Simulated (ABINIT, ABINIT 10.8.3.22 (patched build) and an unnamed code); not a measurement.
**Excitons of Ca2Ge (Fm-3m): kernels and approximations**

Aim: the absorption spectrum of Ca2Ge (Fm-3m) with electron-hole interaction, and what each part of the kernel does.

Method: LDA and many-body steps on it, plane waves, in ABINIT 10.8.3.22 (patched build) and the unnamed code.

### 1. Starting point

Symmetry: Fm-3m, No. 225, cubic system. Conventional cell: a = 7.187 Å, b = 7.187 Å, c = 7.187 Å, α = 90.00°, β = 90.00°, γ = 90.00°. Ca has 4 Ge at 3.11 Å nearest. Ge has 8 Ca at 3.11 Å nearest. Farther neighbours are not listed.

The cell and positions are those that the Materials Project relaxed with its own functionals (PBE, PBE+U or r2SCAN), kept fixed.

### 2. Empty states on the mesh, 2×2×2 mesh, 68 bands

This step: ABINIT 10.8.3.22 (patched build); DFT, LDA, plane waves, norm-conserving pseudopotentials.

The sums over transitions need many empty states on a uniform mesh; this step solves for them.

Input file run.abi:

```
acell 3*1.0 Angstrom
rprim 
  -0.000000000000 3.593705330000 3.593705330000
  3.593705330000 -0.000000000000 3.593705330000
  3.593705330000 3.593705330000 -0.000000000000
ntypat 2
znucl 20 32
natom 3
typat 1 1 2
xred 
  0.750000000000 0.750000000000 0.750000000000
  0.250000000000 0.250000000000 0.250000000000
  0.000000000000 0.000000000000 0.000000000000
pp_dirpath "pseudos"
pseudos "Ca.upf, Ge.upf"
ecut 35
ngkpt 2 2 2
nshiftk 1
shiftk 0 0 0
kptopt 1
chksymbreak 0
iscf -2
irdden 1
istwfk *1
nband 68
nbdbuf 6
tolwfr 1e-09
nstep 60
prtvol 0
indata_prefix "in"
outdata_prefix "out"
tmpdata_prefix "tmp"
```

On the command line:

```bash
$ abinit run.abi > log
```

Numbers of over 12 decimals in the logs are rounded to 6 here.

The log of the run:

```text
.Version 10.8.3.22 of ABINIT. v10.8.2 released Aug 2026.

 Symmetries : space group Fm -3 m (#225); Bravais cF (face-center cubic)
[... echo of the input left out ...]
== DATASET  1 ==================================================================
-   mpi_nproc: 1, omp_nthreads: -1 (-1 if OMP is not activated)

--- !DatasetInfo
iteration_state: {dtset: 1, }
dimensions: {natom: 3, nkpt: 3, mband: 68, nsppol: 1, nspinor: 1, nspden: 1, mpw: 6230, }
cutoff_energies: {ecut:  35.0, pawecutdg:  -1.0, }
[...]
0.88440    1.02532    1.02532    1.02532    1.04820    1.04820    1.04820    1.06722
   1.06796    1.06796    1.06796    1.07242    1.07242    1.07469    1.08311    1.08311
   1.08311    1.12218    1.19448    1.19448
 prteigrs : prtvol=0 or 1, do not print more k-points.

== END DATASET(S) ==============================================================
================================================================================

 -outvars: echo values of variables after computation  --------
            nband          68
             nkpt           3
          spgroup         225
 [... the other variables as echoed above ...]

 Calculation completed.
```

The job ended after 28 s (1 MPI rank of Arm Neoverse V2, shared host; peak memory 0.09 GiB).

Numbers from this step:

- gap: 0.5483 eV
- k of the valence top: 0.5, 0.5, 0
- k of the conduction bottom: 0.5, 0.5, 0
- least direct gap: 0.5483 eV
- k points computed: 3
- lowest point of the top converged band, above the valence top: 25.80 eV

On this mesh the gap is 0.548 eV.

The density comes from a self-consistent run that is not shown.

### 3. Screening, 2×2×2 mesh, 62 bands, screening to 98 eV

The RPA dielectric matrix is built and inverted for each q.

This step: RPA screening on LDA, plane waves, norm-conserving pseudopotentials.

run.abi: that of step 2 with these lines changed.

```diff
@@ -21,10 +21,11 @@
 chksymbreak 0
-iscf -2
-irdden 1
 istwfk *1
-nband 68
-nbdbuf 6
-tolwfr 1e-09
-nstep 60
-prtvol 0
+occopt 1
+irdwfk 1
+optdriver 3
+nband 62
+ecuteps 3.6
+inclvkb 2
+awtr 1
+symchi 1
 indata_prefix "in"
```

On the command line:

```bash
$ abinit run.abi > log
```

The log of the run:

```text
.Version 10.8.3.22 of ABINIT. v10.8.2 released Aug 2026.

 Symmetries : space group Fm -3 m (#225); Bravais cF (face-center cubic)
[... echo of the input left out ...]
== DATASET  1 ==================================================================
-   mpi_nproc: 1, omp_nthreads: -1 (-1 if OMP is not activated)

--- !DatasetInfo
iteration_state: {dtset: 1, }
dimensions: {natom: 3, nkpt: 3, mband: 62, nsppol: 1, nspinor: 1, nspden: 1, mpw: 6230, }
cutoff_energies: {ecut:  35.0, pawecutdg:  -1.0, }
[...]
--------------------------------------------------------------------------------
[... chi0 elements left out ...]
 For q-point:  0.000010 0.000020 0.000030
  dielectric constant =  63.2421
  dielectric constant without local fields =  83.8069

  Average fulfillment of the sum rule on Im[epsilon] for q-point    1 :     41.48  [%]
[... wings left out ...]
  q-point number  2        q = ( 0.500000, 0.000000, 0.000000) [r.l.u.]
--------------------------------------------------------------------------------
[... chi0 elements left out ...]
  Average fulfillment of the sum rule on Im[epsilon] for q-point    2 :     47.63  [%]

 [... 1 further q-points ...]
```

Elapsed: 11 s, on 1 MPI rank; peak memory 0.25 GiB.

This step gave:

```yaml
eps_infinity_with_local_fields_on_this_mesh_along_the_program_s_q_direction: 63.24
the_same_without_local_fields: 83.81
plasma_frequency: 22.47 eV
plane_waves_in_the_screening_matrix: 181
```

Local fields lower ε∞ by 25 %. On a Γ-centred mesh this coarse the value itself is usually too large, while a short band sum pulls it down.

### 4. Self-energy, 2×2×2 mesh, 62 bands, screening to 98 eV

The self-energy is evaluated for the states that the input lists, and the levels follow from it, in one-shot runs by the linearised quasiparticle equation.

This step: G0W0 on LDA, plane waves, norm-conserving pseudopotentials.

run.abi: that of step 3 with these lines changed.

```diff
@@ -24,8 +24,17 @@
 irdwfk 1
-optdriver 3
+optdriver 4
 nband 62
+gwcalctyp 0
+ecutsigx 35
+symsigma 1
+nkptgw 2
+kptgw 
+  0.5000000000 0.5000000000 0.0000000000
+  0.0000000000 0.0000000000 0.0000000000
+bdgw 
+  16 19
+  15 20
 ecuteps 3.6
-inclvkb 2
-awtr 1
-symchi 1
+irdscr 1
+ppmodel 1
 indata_prefix "in"
```

On the command line:

```bash
$ abinit run.abi > log
```

The log of the run:

```text
.Version 10.8.3.22 of ABINIT. v10.8.2 released Aug 2026.

 Symmetries : space group Fm -3 m (#225); Bravais cF (face-center cubic)
[... echo of the input left out ...]
== DATASET  1 ==================================================================
-   mpi_nproc: 1, omp_nthreads: -1 (-1 if OMP is not activated)

--- !DatasetInfo
iteration_state: {dtset: 1, }
dimensions: {natom: 3, nkpt: 3, mband: 62, nsppol: 1, nspinor: 1, nspden: 1, mpw: 6230, }
cutoff_energies: {ecut:  35.0, pawecutdg:  -1.0, }
[...]
Band     E0 <VxcDFT>   SigX SigC(E0)      Z dSigC/dE  Sig(E)    E-E0       E
[...]
19   5.251 -11.827  -5.754  -4.130   0.770  -0.299 -10.332   1.495   6.746
       20   5.251 -11.827  -5.754  -4.130   0.770  -0.299 -10.332   1.495   6.746

== END DATASET(S) ==============================================================
================================================================================

 -outvars: echo values of variables after computation  --------
           etotal      0.0000000000E+00
            nband          62
             nkpt           3
          spgroup         225
 [... the other variables as echoed above ...]

 Calculation completed.
```

Elapsed: 6.7 s, on 1 MPI rank; peak memory 0.3 GiB.

Numbers from this step:

- G0W0 gap on the points computed: 1.151 eV
- starting gap on the mesh: 0.5483 eV
- k of the valence top: 0.5, 0.5, 0
- k of the conduction bottom: 0.5, 0.5, 0
- least direct G0W0 gap on the computed points: 1.151 eV

The gap on the mesh goes from 0.55 eV to 1.15 eV, a correction of +0.60 eV.

The gap opens by 0.603 eV; the next steps shift the empty bands rigidly by 0.603 eV.

### 5. Excitons

Optical absorption needs the electron-hole interaction, solved here in a basis of vertical transitions on the mesh.

This step: Bethe-Salpeter equation on LDA with a scissors shift, plane waves, norm-conserving pseudopotentials.

run.abi: that of step 4 with these lines changed.

```diff
@@ -24,17 +24,17 @@
 irdwfk 1
-optdriver 4
-nband 62
-gwcalctyp 0
-ecutsigx 35
-symsigma 1
-nkptgw 2
-kptgw 
-  0.5000000000 0.5000000000 0.0000000000
-  0.0000000000 0.0000000000 0.0000000000
-bdgw 
-  16 19
-  15 20
+optdriver 99
+bs_calctype 1
+mbpt_sciss 0.603 eV
+bs_loband 15
+nband 26
+bs_exchange_term 1
+bs_coulomb_term 11
+bs_coupling 0
+bs_algorithm 1
+bs_freq_mesh 0 7 0.05 eV
+zcut 0.15 eV
 ecuteps 3.6
+ecutwfn 17.5
+inclvkb 2
 irdscr 1
-ppmodel 1
 indata_prefix "in"
```

On the command line:

```bash
$ abinit run.abi > log
```

The log of the run:

```text
.Version 10.8.3.22 of ABINIT. v10.8.2 released Aug 2026.

 Symmetries : space group Fm -3 m (#225); Bravais cF (face-center cubic)
[... echo of the input left out ...]
== DATASET  1 ==================================================================
-   mpi_nproc: 1, omp_nthreads: -1 (-1 if OMP is not activated)

--- !DatasetInfo
iteration_state: {dtset: 1, }
dimensions: {natom: 3, nkpt: 3, mband: 26, nsppol: 1, nspinor: 1, nspden: 1, mpw: 2200, }
cutoff_energies: {ecut:  17.5, pawecutdg:  -1.0, }
electrons: {nelect:   3.40000000E+01, charge:   0.00000000E+00, occopt:   1.00000000E+00, tsmear:   1.00000000E-02, }

 Exciton: Calculation of dielectric properties by solving the Bethe-Salpeter equation
 in frequency domain and reciprocal space on a transitions basis set.
 Based on a program developed by L. Reining, V. Olevano, F. Sottile,
 S. Albrecht, and G. Onida. Incorporated in ABINIT by M. Giantomassi.

.Using double precision arithmetic ; gwpc =  8

[... cell and pseudopotentials left out ...]
--------------------------------------------------------------------------------

 ==== K-mesh for the wavefunctions ====
 Number of points in the irreducible wedge :     3
[... list of points left out ...]
 Together with 48 symmetry operations and time-reversal symmetry
 yields     8 points in the full Brillouin Zone.

 ==== Q-mesh for the screening function ====
 Number of points in the irreducible wedge :     3
[... list of points left out ...]
 Together with 48 symmetry operations and time-reversal symmetry
 yields     8 points in the full Brillouin Zone.

 vcoul_init : cutoff-mode = AUXILIARY_FUNCTION
 q-points for optical limit:   1
     1)      0.000010    0.000020    0.000030
 setmesh: FFT mesh size selected  =    27x   27x   27
          total number of points  =        19683

 ==== Fundamental parameters for the solution of the Bethe-Salpeter equation: ====
 Algorithm: Direct diagonalization.
 Dimension of the v, W matrices,  npweps  = 181
 Cutoff for the wavefunctions,    npwwfn  = 2133
 Number of k-points in the IBZ,   nkibz   = 3
 Highest empty band included,     nband   = 26
 === Spin UP ===
 Number of resonant transitions          216
 Lowest occupied state                   15
 Highest occupied state                  17
 Lowest unoccupied state                 18
 Highest unoccupied state                26
 Minimum frequency [eV]           Emin    =   0.00
 Maximum frequency [eV]           Emax    =   7.00
 Frequency step [eV]              dE      =   0.05
 Lorentzian broadening [eV]       eta     =   0.15
 RPA L0 with KS energies and KS wavefunctions
 Scissors operator energy [eV] =          0.60
 Local fields effects (v term) included
 Excitonic effects (W term) included
 Full W_GG' included
 W is read from an external SCR file
 Resonant-only calculation (Hermitian case)

 Calculating epsilon_Macro(q-->0,w), along the following directions:
 q = (  1.248047  0.000000  0.000000) [r.l.u.]
 q = (  0.000000  1.248047  0.000000) [r.l.u.]
 q = (  0.000000  0.000000  1.248047) [r.l.u.]
 q = ( -0.000000  1.080840  1.080840) [r.l.u.]
 q = (  1.080840  0.000000  1.080840) [r.l.u.]
 q = (  1.080840  1.080840  0.000000) [r.l.u.]
 Number of electrons calculated from density =   33.8139; Expected =   34.0000
 average of density, n =  0.053981
 r_s =    1.6414
 omega_plasma =   22.4118 [eV]

. Writing resonant excitonic Hamiltonian on file out_BSR; file size=   0.00 [Gb].
 Direct diagonalization of the resonant excitonic Hamiltonian, Matrix size= 216
. Using LAPACK sequential version.
 Excitonic eigenvalues in eV up to n=   32
   1.11325   1.13714   1.13717   1.18170   1.18173   1.19522   2.14747   2.14962
   2.14964   2.18265   2.20457   2.20463   2.28228   2.28233   2.28698   2.65615
   2.65615   2.66430   2.78406   2.80281   2.80282   3.00711   3.00712   3.01052
   3.05003   3.05025   3.05389   3.05420   3.05511   3.06105   3.06128   3.06695

 First excitonic eigenvalue=    1.11 [eV]
 Last  excitonic eigenvalue=    8.45 [eV]

 GW  direct gap       1.15  0.00 [eV]
 EXC direct gap       1.11  0.00 [eV]
 EXC binding energy   0.04  0.00 [eV]

 Excitonic eigenvalues up to the GW energy gap [eV]
  1 (  1.11  0.00)
  2 (  1.14  0.00)
  3 (  1.14  0.00)

 Macroscopic dielectric function:
 omega [eV] <KS_RPA_nlf>  <GW_RPA_nlf>  <BSE>
   0.0000  79.3268   0.0000  47.3245   0.0000  46.8126   0.0000
   0.0500  79.6362   2.5600  47.3777   0.3397  46.8630   0.3208
   0.1000  80.5731   5.3226  47.5380   0.6860  47.0150   0.6475
   0.1500  82.1603   8.5281  47.8083   1.0458  47.2711   0.9862
   0.2000  84.4203  12.5013  48.1934   1.4268  47.6356   1.3435
   0.2500  87.3347  17.7231  48.7002   1.8379  48.1148   1.7274
   0.3000  90.7334  24.9353  49.3382   2.2896  48.7169   2.1467
   0.3500  94.0057  35.2632  50.1197   2.7950  49.4532   2.6129
   0.4000  95.3998  50.1654  51.0607   3.3707  50.3376   3.1398
   0.4500  90.7560  70.3576  52.1812   4.0385  51.3881   3.7458

 Writing KS-RPA macroscopic dielectric function without local fields to file: out_RPA_NLF_MDF
 Writing GW-RPA macroscopic dielectric function without local fields to file: out_GW_NLF_MDF
 Writing EXC Macroscopic dielectric function to file: out_EXC_MDF

== END DATASET(S) ==============================================================
================================================================================

 -outvars: echo values of variables after computation  --------
           etotal      0.0000000000E+00
            nband          26
             nkpt           3
          spgroup         225
 [... the other variables as echoed above ...]

 Calculation completed.
```

Wall time 7.5 s (1 MPI rank); peak memory 0.12 GiB.

Numbers from this step:

```
direct gap of the transition levels                            : 1.151 eV
transitions in the window                                      : 216
first strong exciton (over a fiftieth of the strongest listed) : 1.182 eV
lowest state                                                   : 1.113 eV
binding of the lowest state below the direct gap               : 0.03775 eV
Coulomb term of one mesh cell                                  : 0.07141 eV
```

The binding is 0.53 times the screened Coulomb term of one mesh cell (0.07 eV), so it is not shown settled.

The lowest state lies at 1.113 eV, 0.038 eV under the direct gap.

Lines within 3 meV are set at the lowest of them, and the highest group, which the list may cut short, is left out. Lines of the exciton spectrum (strongest = 100):

| position (eV) | lines merged | oscillator strength, relative |
| --- | --- | --- |
| 1.113 | 1 | 0.0 |
| 1.137 | 2 | 1.2 |
| 1.182 | 2 | 90 |
| 1.195 | 1 | 48 |
| 2.147 | 3 | 100 |
| 2.183 | 1 | 0.0 |
| 2.205 | 2 | 1.9 |
| 2.282 | 2 | 16 |
| 2.287 | 1 | 7.9 |

The ε₂ has structure finer than the step of the table below, so its rows give means over 0.25 eV, whole bins alone (the curve runs from 0 to 6.95 eV). Peaks (eV: height): BSE 1.200: 104, 2.150: 89.4, 3.250: 40.3, 4.400: 18.6; no electron-hole interaction 1.150: 104, 2.200: 86.3, 3.150: 60.0; Kohn-Sham, no shift 0.550: 102, 1.600: 86.0, 2.550: 60.0.

Mean over the three Cartesian directions of q; broadening 0.15 eV; transition window only. Limits: finite bands, cutoff and mesh; exchange with frozen shells missing; no spin-orbit coupling; coarse k mesh; exciton not shown settled in the k mesh. ε₂ against photon energy; means over each step:

| photon energy (eV) | BSE | no electron-hole interaction | Kohn-Sham, no shift |
| --- | --- | --- | --- |
| 0.25 | 1.77 | 1.89 | 20.4 |
| 0.50 | 4.63 | 5.04 | 79.3 |
| 0.75 | 12.2 | 13.9 | 42.9 |
| 1.00 | 47.3 | 56.2 | 15.7 |
| 1.25 | 80.6 | 71.8 | 19.9 |
| 1.50 | 26.3 | 21.8 | 61.6 |
| 1.75 | 19.1 | 16.1 | 53.6 |
| 2.00 | 50.1 | 39.7 | 18.8 |
| 2.25 | 69.6 | 72.3 | 21.2 |
| 2.50 | 24.2 | 26.8 | 49.2 |
| 2.75 | 15.6 | 17.7 | 29.1 |
| 3.00 | 22.6 | 36.5 | 8.83 |
| 3.25 | 35.7 | 45.3 | 5.12 |
| 3.50 | 14.1 | 13.6 | 6.52 |
| 3.75 | 5.89 | 6.06 | 13.4 |
| 4.00 | 5.38 | 5.31 | 11.5 |
| 4.25 | 12.3 | 11.1 | 7.10 |
| 4.50 | 14.6 | 12.8 | 5.67 |
| 4.75 | 9.80 | 8.93 | 2.64 |
| 5.00 | 9.56 | 6.53 | 2.80 |
| 5.25 | 7.55 | 3.64 | 5.38 |
| 5.50 | 3.59 | 2.39 | 2.96 |
| 5.75 | 5.26 | 4.55 | 1.70 |
| 6.00 | 3.95 | 4.39 | 1.83 |
| 6.25 | 2.10 | 1.88 | 0.823 |
| 6.50 | 2.62 | 1.94 | 0.484 |
| 6.75 | 2.60 | 1.22 | 0.433 |

### 6. Triplet (no exchange term)

run.abi: that of step 5 with these lines changed.

```diff
@@ -28,4 +28,4 @@
 bs_loband 15
-nband 26
-bs_exchange_term 1
+nband 21
+bs_exchange_term 0
 bs_coulomb_term 11
@@ -33,3 +33,3 @@
 bs_algorithm 1
-bs_freq_mesh 0 7 0.05 eV
+bs_freq_mesh 0 5 0.05 eV
 zcut 0.15 eV
```

On the command line:

```bash
$ abinit run.abi > log
```

The log of the run:

```text
.Version 10.8.3.22 of ABINIT. v10.8.2 released Aug 2026.

 Symmetries : space group Fm -3 m (#225); Bravais cF (face-center cubic)
[... echo of the input left out ...]
== DATASET  1 ==================================================================
-   mpi_nproc: 1, omp_nthreads: -1 (-1 if OMP is not activated)

--- !DatasetInfo
iteration_state: {dtset: 1, }
dimensions: {natom: 3, nkpt: 3, mband: 21, nsppol: 1, nspinor: 1, nspden: 1, mpw: 2200, }
cutoff_energies: {ecut:  17.5, pawecutdg:  -1.0, }
electrons: {nelect:   3.40000000E+01, charge:   0.00000000E+00, occopt:   1.00000000E+00, tsmear:   1.00000000E-02, }

 Exciton: Calculation of dielectric properties by solving the Bethe-Salpeter equation
 in frequency domain and reciprocal space on a transitions basis set.
 Based on a program developed by L. Reining, V. Olevano, F. Sottile,
 S. Albrecht, and G. Onida. Incorporated in ABINIT by M. Giantomassi.

.Using double precision arithmetic ; gwpc =  8

[... cell and pseudopotentials left out ...]
--------------------------------------------------------------------------------

 ==== K-mesh for the wavefunctions ====
 Number of points in the irreducible wedge :     3
[... list of points left out ...]
 Together with 48 symmetry operations and time-reversal symmetry
 yields     8 points in the full Brillouin Zone.

 ==== Q-mesh for the screening function ====
 Number of points in the irreducible wedge :     3
[... list of points left out ...]
 Together with 48 symmetry operations and time-reversal symmetry
 yields     8 points in the full Brillouin Zone.

 vcoul_init : cutoff-mode = AUXILIARY_FUNCTION
 q-points for optical limit:   1
     1)      0.000010    0.000020    0.000030
 setmesh: FFT mesh size selected  =    27x   27x   27
[...]
average of density, n =  0.053981
 r_s =    1.6414
 omega_plasma =   22.4118 [eV]

. Writing resonant excitonic Hamiltonian on file out_BSR; file size=   0.00 [Gb].
 Direct diagonalization of the resonant excitonic Hamiltonian, Matrix size= 96
. Using LAPACK sequential version.
 Excitonic eigenvalues in eV up to n=   32
   1.07382   1.07386   1.08309   1.09024   1.12232   1.12234   2.06418   2.06634
   2.06659   2.12579   2.13575   2.13685   2.14838   2.17651   2.17656   2.55129
   2.55131   2.60014   2.61464   2.61465   2.62918   2.96057   2.97196   2.97210
   2.98463   2.98467   3.01449   3.01458   3.02566   3.02577   3.02753   3.03545

 First excitonic eigenvalue=    1.07 [eV]
 Last  excitonic eigenvalue=    6.38 [eV]

 GW  direct gap       1.15  0.00 [eV]
 EXC direct gap       1.07  0.00 [eV]
 EXC binding energy   0.08  0.00 [eV]

 Excitonic eigenvalues up to the GW energy gap [eV]
  1 (  1.07  0.00)
  2 (  1.07  0.00)
  3 (  1.08  0.00)
  4 (  1.09  0.00)
  5 (  1.12  0.00)
  6 (  1.12  0.00)

 Macroscopic dielectric function:
 omega [eV] <KS_RPA_nlf>  <GW_RPA_nlf>  <BSE>
   0.0000  77.3946   0.0000  45.6384   0.0000  53.2362   0.0000
   0.0500  77.7037   2.5582  45.6914   0.3385  53.3128   0.4949
   0.1000  78.6398   5.3192  45.8511   0.6837  53.5441   1.0009
[...]
0.4000  93.4489  50.1511  49.3623   3.3614  58.6919   5.0902
   0.4500  88.8001  70.3415  50.4796   4.0280  60.3547   6.1663

 Writing KS-RPA macroscopic dielectric function without local fields to file: out_RPA_NLF_MDF
 Writing GW-RPA macroscopic dielectric function without local fields to file: out_GW_NLF_MDF
 Writing EXC Macroscopic dielectric function to file: out_EXC_MDF

== END DATASET(S) ==============================================================
================================================================================

 -outvars: echo values of variables after computation  --------
           etotal      0.0000000000E+00
            nband          21
             nkpt           3
          spgroup         225
 [... the other variables as echoed above ...]

 Calculation completed.
```

Wall time 3.2 s (1 MPI rank); peak memory 0.12 GiB.

The lowest triplet lies at 1.074 eV; without spin-orbit coupling triplets are dark, so no spectrum is read.

[end of part 1 of 3]

[Paths, hosts, dates, memory and timing lines, banners, echoed tables and standing remarks are left out of the program output.]

[Logs are printed without paths, hosts, clocks, repeated set-up lines and the standing remarks that a program may print on its own settings, such as how far it seeks lower states.]

[Runs of the session that timed out or met a known fault of the program may be left out.]

[Hosts, paths, dates, database ids (printed as entryN), source tags and the programs' standing remarks are cut or masked in the printed files.]

[G0W0 gaps are taken among the corrected bands and points alone; a level outside them can change the order at an edge.]

[Where the unnamed code stands beside ABINIT at settings called matched, ABINIT's density can come from a denser mesh and the files from another edition; pairs whose starting gaps differed by over 0.03 eV were left out, so agreement reads better than it is.]
